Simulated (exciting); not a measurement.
# F K-edge absorption of BeF2, all-electron BSE

Aim: the F K absorption edge of BeF2 with the electron–hole interaction treated explicitly, and what each term of the kernel does.

Program: exciting sodium. Level of theory: X-ray absorption, core-level Bethe-Salpeter equation, exchange and statically screened direct term, Tamm-Dancoff, all-electron LAPW+lo LDA. Results are calculated unless marked as measured.

## 1. Set-up

The structure is trigonal, space group P3_121 (No. 152). Conventional cell: a = 4.688 Å, b = 4.688 Å, c = 5.185 Å, α = 90.00°, β = 90.00°, γ = 120.00°. F has 2 Be at 1.53 Å nearest. Nearest to Be lie 4 F at 1.53 Å. Farther neighbours and most contacts between anions are not listed.

As a file:

```xyz
9
Lattice="4.6880 0.0000 0.0000 -2.3440 4.0599 0.0000 0.0000 0.0000 5.1850" Properties=species:S:1:pos:R:3 pbc="T T T"
F     0.7313    3.4509    0.6239
F    -1.0103    2.9678    2.3523
F     0.2789    1.7011    4.0806
F     2.6229    2.3588    4.5611
F     3.0753    0.6090    2.8327
F     1.3337    1.0921    1.1044
Be    1.2423    2.1518    0.0000
Be   -1.1017    1.9082    3.4567
Be    2.2034    0.0000    1.7283
```

Differences between curves are given as r.m.s. difference over r.m.s. height.

## 2. Ground state

The species files are the program's own, with muffin-tin radii set in the input.

File input.xml:

```
<input>
  <title>BeF2</title>
  <structure speciespath="." autormt="false" epslat="1.0e-5">
    <crystal>
      <basevect>8.8590360706 0.0000000000 0.0000000000</basevect>
      <basevect>-4.4295180353 7.6721502901 0.0000000000</basevect>
      <basevect>0.0000000000 0.0000000000 9.7982299544</basevect>
    </crystal>
    <species speciesfile="F.xml" rmt="1.401">
      <atom coord="0.5810000000 0.8500000000 0.1203333333"/>
      <atom coord="0.1500000000 0.7310000000 0.4536666667"/>
      <atom coord="0.2690000000 0.4190000000 0.7870000000"/>
      <atom coord="0.8500000000 0.5810000000 0.8796666667"/>
      <atom coord="0.7310000000 0.1500000000 0.5463333333"/>
      <atom coord="0.4190000000 0.2690000000 0.2130000000"/>
    </species>
    <species speciesfile="Be.xml" rmt="1.401">
      <atom coord="0.5300000000 0.5300000000 0.0000000000"/>
      <atom coord="0.0000000000 0.4700000000 0.6666666667"/>
      <atom coord="0.4700000000 0.0000000000 0.3333333333"/>
    </species>
  </structure>
  <groundstate do="fromscratch" xctype="LDA_PW" ngridk="4 4 3" rgkmax="6.5" gmaxvr="14" nempty="8" swidth="0.001" maxscl="100" epsengy="1e-5"/>
</input>
```

Run with:

```
$ OMP_NUM_THREADS=1 mpirun -n 4 exciting
```

The program printed:

```text
EXCITING SODIUM started
********************************************************************************
* Ground-state run starting from atomic densities                              *
********************************************************************************
+ Starting initialization                                                      +
 Lattice vectors (cartesian) :
      8.8590360706      0.0000000000      0.0000000000
     -4.4295180353      7.6721502901      0.0000000000
      0.0000000000      0.0000000000      9.7982299544
 Reciprocal lattice vectors (cartesian) :
      0.7092402895      0.4094800721     -0.0000000000
      0.0000000000      0.8189601441      0.0000000000
      0.0000000000     -0.0000000000      0.6412571798
 Unit cell volume                           :     665.9646841541
 Brillouin zone volume                      :       0.3724675187
 Species :    1 (F)
     parameters loaded from                 :    F.xml
     name                                   :    fluorine
     nuclear charge                         :      -9.00000000
     electronic charge                      :       9.00000000
     atomic mass                            :   34631.97043000
     muffin-tin radius                      :       1.40100000
     # of radial points in muffin-tin       :     250
     atomic positions (lattice) :
       1 :   0.05100000  0.32000000  0.12033333
       2 :   0.62000000  0.20100000  0.45366667
       3 :   0.73900000  0.88900000  0.78700000
       4 :   0.32000000  0.05100000  0.87966667
       5 :   0.20100000  0.62000000  0.54633333
       6 :   0.88900000  0.73900000  0.21300000
 Species :    2 (Be)
     parameters loaded from                 :    Be.xml
     name                                   :    beryllium
     nuclear charge                         :      -4.00000000
     electronic charge                      :       4.00000000
     atomic mass                            :   16428.20279000
     muffin-tin radius                      :       1.40100000
     # of radial points in muffin-tin       :     250
     atomic positions (lattice) :
       1 :   0.00000000  0.00000000  0.00000000
       2 :   0.47000000  0.94000000  0.66666667
       3 :   0.94000000  0.47000000  0.33333333
 Total number of atoms per unit cell        :       9
 Spin treatment                             :    spin-unpolarised
 Number of Bravais lattice symmetries       :      24
 Number of crystal symmetries               :       6
 k-point grid                               :       4    4    3
 Total number of k-points                   :      11
 k-point set is reduced with crystal symmetries
 R^MT_min * |G+k|_max (rgkmax)              :       6.50000000
 Species with R^MT_min                      :       1 (F)
 Maximum |G+k| for APW functions            :       4.63954318
 Maximum |G| for potential and density      :      14.00000000
 G-vector grid sizes                        :      40    40    45
 Total number of G-vectors                  :   30895
 Maximum angular momentum used for
     APW functions                          :       8
     computing H and O matrix elements      :       8
     potential and density                  :       8
     inner part of muffin-tin               :       2
 Total nuclear charge                       :     -66.00000000
 Total electronic charge                    :      66.00000000
 Total core charge                          :      18.00000000
 Total valence charge                       :      48.00000000
 Number of empty states                     :       8
 Total number of valence states             :      33
 Maximum Hamiltonian size                   :    1176
 Maximum number of plane-waves              :    1143
 Total number of local-orbitals             :      33
 Exchange-correlation type                  :       3
     Perdew-Wang, Phys. Rev. B 45, 13244 (1992)
 Smearing scheme                            :    Gaussian
 Smearing width                             :       0.00100000
 Using multisecant Broyden potential mixing
+ Ending initialization                                                        +
********************************************************************************
* Groundstate module started                                                   *
********************************************************************************
 Output level for this task is set to normal
+ Self-consistent loop started                                                 +
 Density and potential initialised from atomic data
+ SCF iteration number :    1                                                  +
 Total energy                               :      -652.93211046
 _______________________________________________________________
 Fermi energy                               :        -0.01126227
 Kinetic energy                             :       633.47818052
 Coulomb energy                             :     -1217.98041894
 Exchange energy                            :       -63.72364133
 Correlation energy                         :        -4.70623072
 DOS at Fermi energy (states/Ha/cell)       :         0.00000000
 Electron charges :
     core                                   :        18.00000000
     core leakage                           :         0.02958669
     valence                                :        48.00000000
     interstitial                           :        11.24774863
     charge in muffin-tin spheres :
                  atom     1     F          :         7.91681033
                  atom     2     F          :         7.91681033
                  atom     3     F          :         7.91681033
                  atom     4     F          :         7.91681033
                  atom     5     F          :         7.91681033
                  atom     6     F          :         7.91681033
                  atom     7    Be          :         2.41712980
                  atom     8    Be          :         2.41712980
                  atom     9    Be          :         2.41712980
     total charge in muffin-tins            :        54.75225137
     total charge                           :        66.00000000
 Estimated fundamental gap                  :         0.36794757
        valence-band maximum at    5      0.7500  0.5000  0.0000
     conduction-band minimum at    1      0.0000  0.0000  0.0000
[... further iterations ...]
| Convergence targets achieved. Performing final SCF iteration                 +
 Total energy                               :      -640.52476217
 _______________________________________________________________
 Fermi energy                               :         0.03451779
 Kinetic energy                             :       638.09884807
 Coulomb energy                             :     -1211.22344013
 Exchange energy                            :       -62.73244322
 Correlation energy                         :        -4.66772690
 DOS at Fermi energy (states/Ha/cell)       :         0.00000000
 Electron charges :
     core                                   :        18.00000000
     core leakage                           :         0.02898698
     valence                                :        48.00000000
     interstitial                           :        12.31971398
     charge in muffin-tin spheres :
                  atom     1     F          :         7.71735389
                  atom     2     F          :         7.71735389
                  atom     3     F          :         7.71735389
                  atom     4     F          :         7.71735389
                  atom     5     F          :         7.71735389
                  atom     6     F          :         7.71735389
                  atom     7    Be          :         2.45872089
                  atom     8    Be          :         2.45872089
                  atom     9    Be          :         2.45872089
     total charge in muffin-tins            :        53.68028602
     total charge                           :        66.00000000
 Estimated fundamental gap                  :         0.30368705
        valence-band maximum at    4      0.2500  0.2500  0.0000
     conduction-band minimum at    1      0.0000  0.0000  0.0000
+ Self-consistent loop stopped                                                 +
 STATE.OUT is written
********************************************************************************
* Groundstate module stopped                                                   *
********************************************************************************
 Total time spent (seconds)                 :       206.63
| EXCITING SODIUM stopped                                                      =
```

Wall time 3.5 min (4 MPI ranks of Intel Xeon at 2.50GHz (Skylake/Cascade Lake), shared host).

The mesh shows a gap of 8.26 eV. Core levels (Dirac, from the valence top):

```tsv
atom	level	energy (eV)
F	1s1/2	-647.0
Be	1s1/2	-93.8
```

## 3. A richer basis for the empty states

Each species file gets more local orbitals, built from u and its energy derivative at 0.15 Ha and u at 0.9 Ha.

input.xml is that of step 2.

File SPECIES.xml, added lines:

```
<lo l="L">  <!-- L = 0, 1, 2 -->
  <wf matchingOrder="0" trialEnergy="0.1500" searchE="false"/>
  <wf matchingOrder="1" trialEnergy="0.1500" searchE="false"/>
  <wf matchingOrder="0" trialEnergy="0.9000" searchE="false"/>
</lo>
```

Run with:

```
$ OMP_NUM_THREADS=1 mpirun -n 4 exciting
```

The program printed:

```text
EXCITING SODIUM started
********************************************************************************
* Ground-state run starting from atomic densities                              *
********************************************************************************
+ Starting initialization                                                      +
[... lattice and species ...]
 Spin treatment                             :    spin-unpolarised
 Number of Bravais lattice symmetries       :      24
[...]
total charge in muffin-tins            :        56.45598718
     total charge                           :        66.00000000
+ Self-consistent loop stopped                                                 +
 STATE.OUT is written
********************************************************************************
* Groundstate module stopped                                                   *
********************************************************************************
 Total time spent (seconds)                 :       480.97
| EXCITING SODIUM stopped                                                      =
[key lines of the parts left out:]
Total energy                               :      -654.11366045
Fermi energy                               :        -0.23312290
```

Run time: 8.1 min. Hardware: 4 MPI ranks.

Against the first ground state the total energy moves by -41086 meV an atom and the gap by -8.26 eV. That is too much for a mere gain of freedom: a spurious state has entered, so the shipped basis is kept.

[end of part 1 of 3]

[Banner, clock and machine lines of the logs are left out without a mark of their own.]

[Logs are printed without paths, hosts, clocks, repeated set-up lines and the standing remarks that a program may print on its own settings, such as how far it seeks lower states.]

[Hosts, paths, dates, database ids (printed as entryN), source tags and the programs' standing remarks are cut or masked in the printed files.]
